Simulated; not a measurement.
# EuSi2: which magnetic order is lowest, part 2 of 2

Wanted: the moments of EuSi2 and the energy of each order that was tried.

Plane-wave spin-polarised DFT; first run at LDA with U = 6 eV on Eu f; each input names its own settings.

So far, largest site moment (μB): step 2 (start 1: ferro +) 6.87; step 3 (run 2 (antiferro q=(0,1/2,1/2) +−)) 6.88.

**4. Run 3 (antiferro q=(0,1/2,0) +−)**

Level of this step: LDA with U = 6 eV on Eu f; plane-wave spin-polarised DFT, collinear, default PAW files, self-consistent single point.

The density is converged from the given moments; the state reached depends on that start.

The cell is doubled to 6 atoms to hold this order.

This run holds the same structure in another cell (c 6.042 → 4.482 Å, α 47.9 → 90.0°, β 109.6 → 90.0°).

Contents of input.yaml:

```yaml
crystal:
  lattice:
    - [4.052, 0.0, 0.0]
    - [-4.052, 7.0182698722, 0.0]
    - [0.0, 0.0, 4.482]
  atoms:
    - { symbol: Eu, position: [0.0, 0.0, 0.0], spin: 7.0 }
    - { symbol: Eu, position: [0.0, 0.5, 0.0], spin: -7.0 }
    - { symbol: Si, position: [0.3333333333, 0.3333333334, 0.5] }
    - { symbol: Si, position: [0.3333333333, 0.8333333333, 0.5] }
    - { symbol: Si, position: [0.6666666667, 0.1666666666, 0.5] }
    - { symbol: Si, position: [0.6666666667, 0.6666666666, 0.5] }
magnetization:
  spin_polarized: true
kpoints:
  mp_grid: { grid: [10, 5, 8] }
hamiltonian:
  xc: lda
  hubbard: { sites: [{ species: Eu, l: f, u_eff: 6.0 }] }
scf:
  occupations: { method: fermi_dirac, width: 0.15 }
  lower_state_search: "off"
checkpoint:
  write: ground.run
  compress: false
  write_wavefunctions: false
  write_every: 100000
```

Launch:

```bash
$ dft run input.yaml --threads 2 --pin off --max-ram 5120MiB --backend cpu --events-out ev --progress --plain --runs-dir out
```

Numbers of over 12 decimals in the logs are rounded to 6 here.

Log:

```text
[...]
Crystal: 6 atoms, lattice volume = 127.459 Å³
Basis set: ecut = 420 eV, 2525 PW (Γ)
Bands: 39, of which v1, the nominal top of the filled ones, is band 25 counted from 1 (24 counted from 0)
Symmetry: 8 space group operations
[...]
k-points: 90 of 400
[...]
Starting moments: Σ|m| = 14 μB on 2 of 6 sites
[...]
k-point 1 ↑: bands = [... 21 lower, 8.4483, 8.4859, 8.8349, 10.0533, 10.3589, 10.4963, 11.7090, 11.7092, ... 11 higher]
  k-point 2 ↑: bands = [... 21 lower, 8.4395, 8.5737, 8.9525, 9.8242, 10.1271, 11.0810, 11.0824, 11.5417, ... 11 higher]
  k-point 89 ↓: bands = [... 21 lower, 8.4344, 8.4365, 8.9062, 9.0314, 11.9716, 12.1775, 13.2299, 13.5569, ... 11 higher]
Occupation matrices written to <dir>
[key lines of the parts left out:]
SCF converged after 18 iterations (15 of them on 39 bands)
Magnetization: -0.0000 μB (25.0000 up, 25.0000 down)
Free energy (F): -19568.435978 eV
Fermi energy:    10.420360 eV
```

Elapsed: 69 s, on 2 threads of Arm Neoverse V2, shared host; peak memory 1 GiB.

Site moment by atom:

| atom | site moment (μB) |
| --- | --- |
| Eu1 | 6.88 |
| Eu2 | -6.88 |
| Si3 | 0.01 |
| Si4 | -0.01 |
| Si5 | -0.01 |
| Si6 | 0.01 |

The run ends antiferromagnetic, with moments up to 6.88 μB, 1.56 meV an atom below the first run in free energy.

**5. Run 4 (antiferro q=(0,0,1/2) +−)**

The density is converged from the given moments; the state reached depends on that start.

This order needs a doubled cell of 6 atoms.

This run holds the same structure in another cell (b 8.104 → 4.052 Å, c 4.482 → 8.964 Å).

input.yaml, the sections that differ from step 4:

```yaml
crystal:
  lattice:
    - [4.052, 0.0, 0.0]
    - [-2.026, 3.5091349361, 0.0]
    - [0.0, 0.0, 8.964]
  atoms:
    - { symbol: Eu, position: [0.0, 0.0, 0.0], spin: 7.0 }
    - { symbol: Eu, position: [0.0, 0.0, 0.5], spin: -7.0 }
    - { symbol: Si, position: [0.3333333333, 0.6666666667, 0.25] }
    - { symbol: Si, position: [0.3333333333, 0.6666666667, 0.75] }
    - { symbol: Si, position: [0.6666666667, 0.3333333333, 0.25] }
    - { symbol: Si, position: [0.6666666667, 0.3333333333, 0.75] }
kpoints:
  mp_grid: { grid: [10, 10, 4] }
# magnetization, hamiltonian, scf, checkpoint: as in step 4
```

Log:

```text
[...]
Crystal: 6 atoms, lattice volume = 127.459 Å³
Basis set: ecut = 420 eV, 2489 PW (Γ)
Bands: 39, of which v1, the nominal top of the filled ones, is band 25 counted from 1 (24 counted from 0)
Symmetry: 24 space group operations
[...]
k-points: 42 of 400
[...]
Starting moments: Σ|m| = 14 μB on 2 of 6 sites
[...]
k-point 1 ↑: bands = [... 21 lower, 8.7201, 8.7201, 10.0050, 10.2421, 10.3552, 10.6241, 10.6241, 11.7368, ... 11 higher]
  k-point 2 ↑: bands = [... 21 lower, 8.6685, 8.6685, 10.0040, 10.2254, 10.9365, 10.9365, 11.2438, 11.2438, ... 11 higher]
  k-point 41 ↓: bands = [... 21 lower, 8.4395, 8.6847, 8.8322, 9.0783, 12.7644, 13.0845, 13.2366, 13.3921, ... 11 higher]
Occupation matrices written to <dir>
[key lines of the parts left out:]
SCF converged after 18 iterations (15 of them on 39 bands)
Magnetization: 0.0000 μB (25.0000 up, 25.0000 down)
Free energy (F): -19568.452520 eV
Fermi energy:    10.399169 eV
```

It took 18 s on 2 threads; peak memory 0.65 GiB.

The run ends antiferromagnetic, with moments up to 6.89 μB, 4.32 meV an atom below the first run in free energy.

**6. The states side by side**

Lowest of the starts tried; no proof of the ground state. Ranking, by row:

| typed order | final state | order kept | energy over the lowest (meV an atom) | energy (meV a magnetic atom) | largest moment (μB) | net moment (μB a cell) | atoms |
| --- | --- | --- | --- | --- | --- | --- | --- |
| antiferro q=(0,0,1/2) +- | antiferromagnetic | yes | 0 | 0 | 6.891 | 0 | 6 |
| antiferro q=(0,1/2,0) +- | antiferromagnetic | yes | 2.757 | 8.271 | 6.882 | 0 | 6 |
| antiferro q=(0,1/2,1/2) +- | antiferromagnetic | yes | 2.995 | 8.986 | 6.882 | 0 | 6 |
| ferro + | ferromagnetic | yes | 4.32 | 12.96 | 6.871 | 7.016 | 3 |

**7. Do the couplings give these energies?**

Couplings from a run on the lowest state (constrained moments), the nearest shells, then any above a tenth of the largest J:

| pair | distance (Å) | mean J (meV) | range within the shell (meV) |
| --- | --- | --- | --- |
| Eu–Eu | 4.05 | 0.359 | 0 |
| Eu–Eu | 4.48 | -0.810 | 0 |
| Eu–Eu | 6.04 | -0.322 | 0 |
| Eu–Eu | 7.02 | 0.0371 | 0 |
| Eu–Eu | 8.10 | 0.0305 | 0 |
| Eu–Eu | 8.33 | -0.156 | 0 |
| Eu–Eu | 8.96 | 0.0174 | 0 |
| Eu–Eu | 9.26 | 1.6e-4 | 0 |

With E = −Σ J e·e over ordered pairs, summed pair by pair out to 11.38 Å, the orders cost (meV a magnetic atom):

| typed order | self-consistent | from the couplings |
| --- | --- | --- |
| antiferro q=(0,0,1/2) +- | 0.0 | 0.0 |
| antiferro q=(0,1/2,0) +- | 8.3 | 9.4 |
| antiferro q=(0,1/2,1/2) +- | 9.0 | 10.0 |
| ferro + | 13.0 | 14.7 |

**8. Summary of results**

```json
{
 "lowest state found": "antiferromagnetic (typed antiferro q=(0,0,1/2) +−)",
 "largest site moment in that state": "6.89 μB",
 "net moment a cell in that state": "0 μB",
 "next state": "antiferromagnetic, 8.27 meV a magnetic atom higher"
}
```

In words: Of the runs that finished, the antiferromagnetic state from the start «antiferro q=(0,0,1/2) +−» lies lowest, with moments up to 6.89 μB, 8.3 meV a magnetic atom below the next, another antiferromagnetic state. The moments on Eu change by no more than 1 % between the orders, so they keep their size. The couplings rank the orders as the self-consistent runs do; the largest miss is 1.73 meV, on an order at 13.0 meV.

Caveats: The k meshes of the cells are not all equivalent, which blurs small differences. Only free energies at a smearing of 0.15 eV are compared; with states at the Fermi level the differences shift at zero width. Only 4 distinct collinear end states were compared; further patterns, canted and longer-period orders are not in the ranking. The cell is a database entry; whether it is the phase that this substance takes at low temperature was not checked, so the results belong to this structure alone. The program's own search for lower states was off in the run that this rests on. The 4f shell is half filled, so it carries no orbital moment to first order.

[Logs and program files are shortened in this print: banners, set-up blocks, solver, clock and traceback lines can be left out without a mark of their own.]

[Logs are printed without paths, hosts, clocks, repeated set-up lines and the standing remarks that a program may print on its own settings, such as how far it seeks lower states.]

[Hosts, paths, dates, database ids (printed as entryN), source tags and the programs' standing remarks are cut or masked in the printed files.]

[Where a cell is said to come from a database of computed structures, the database is the Materials Project.]
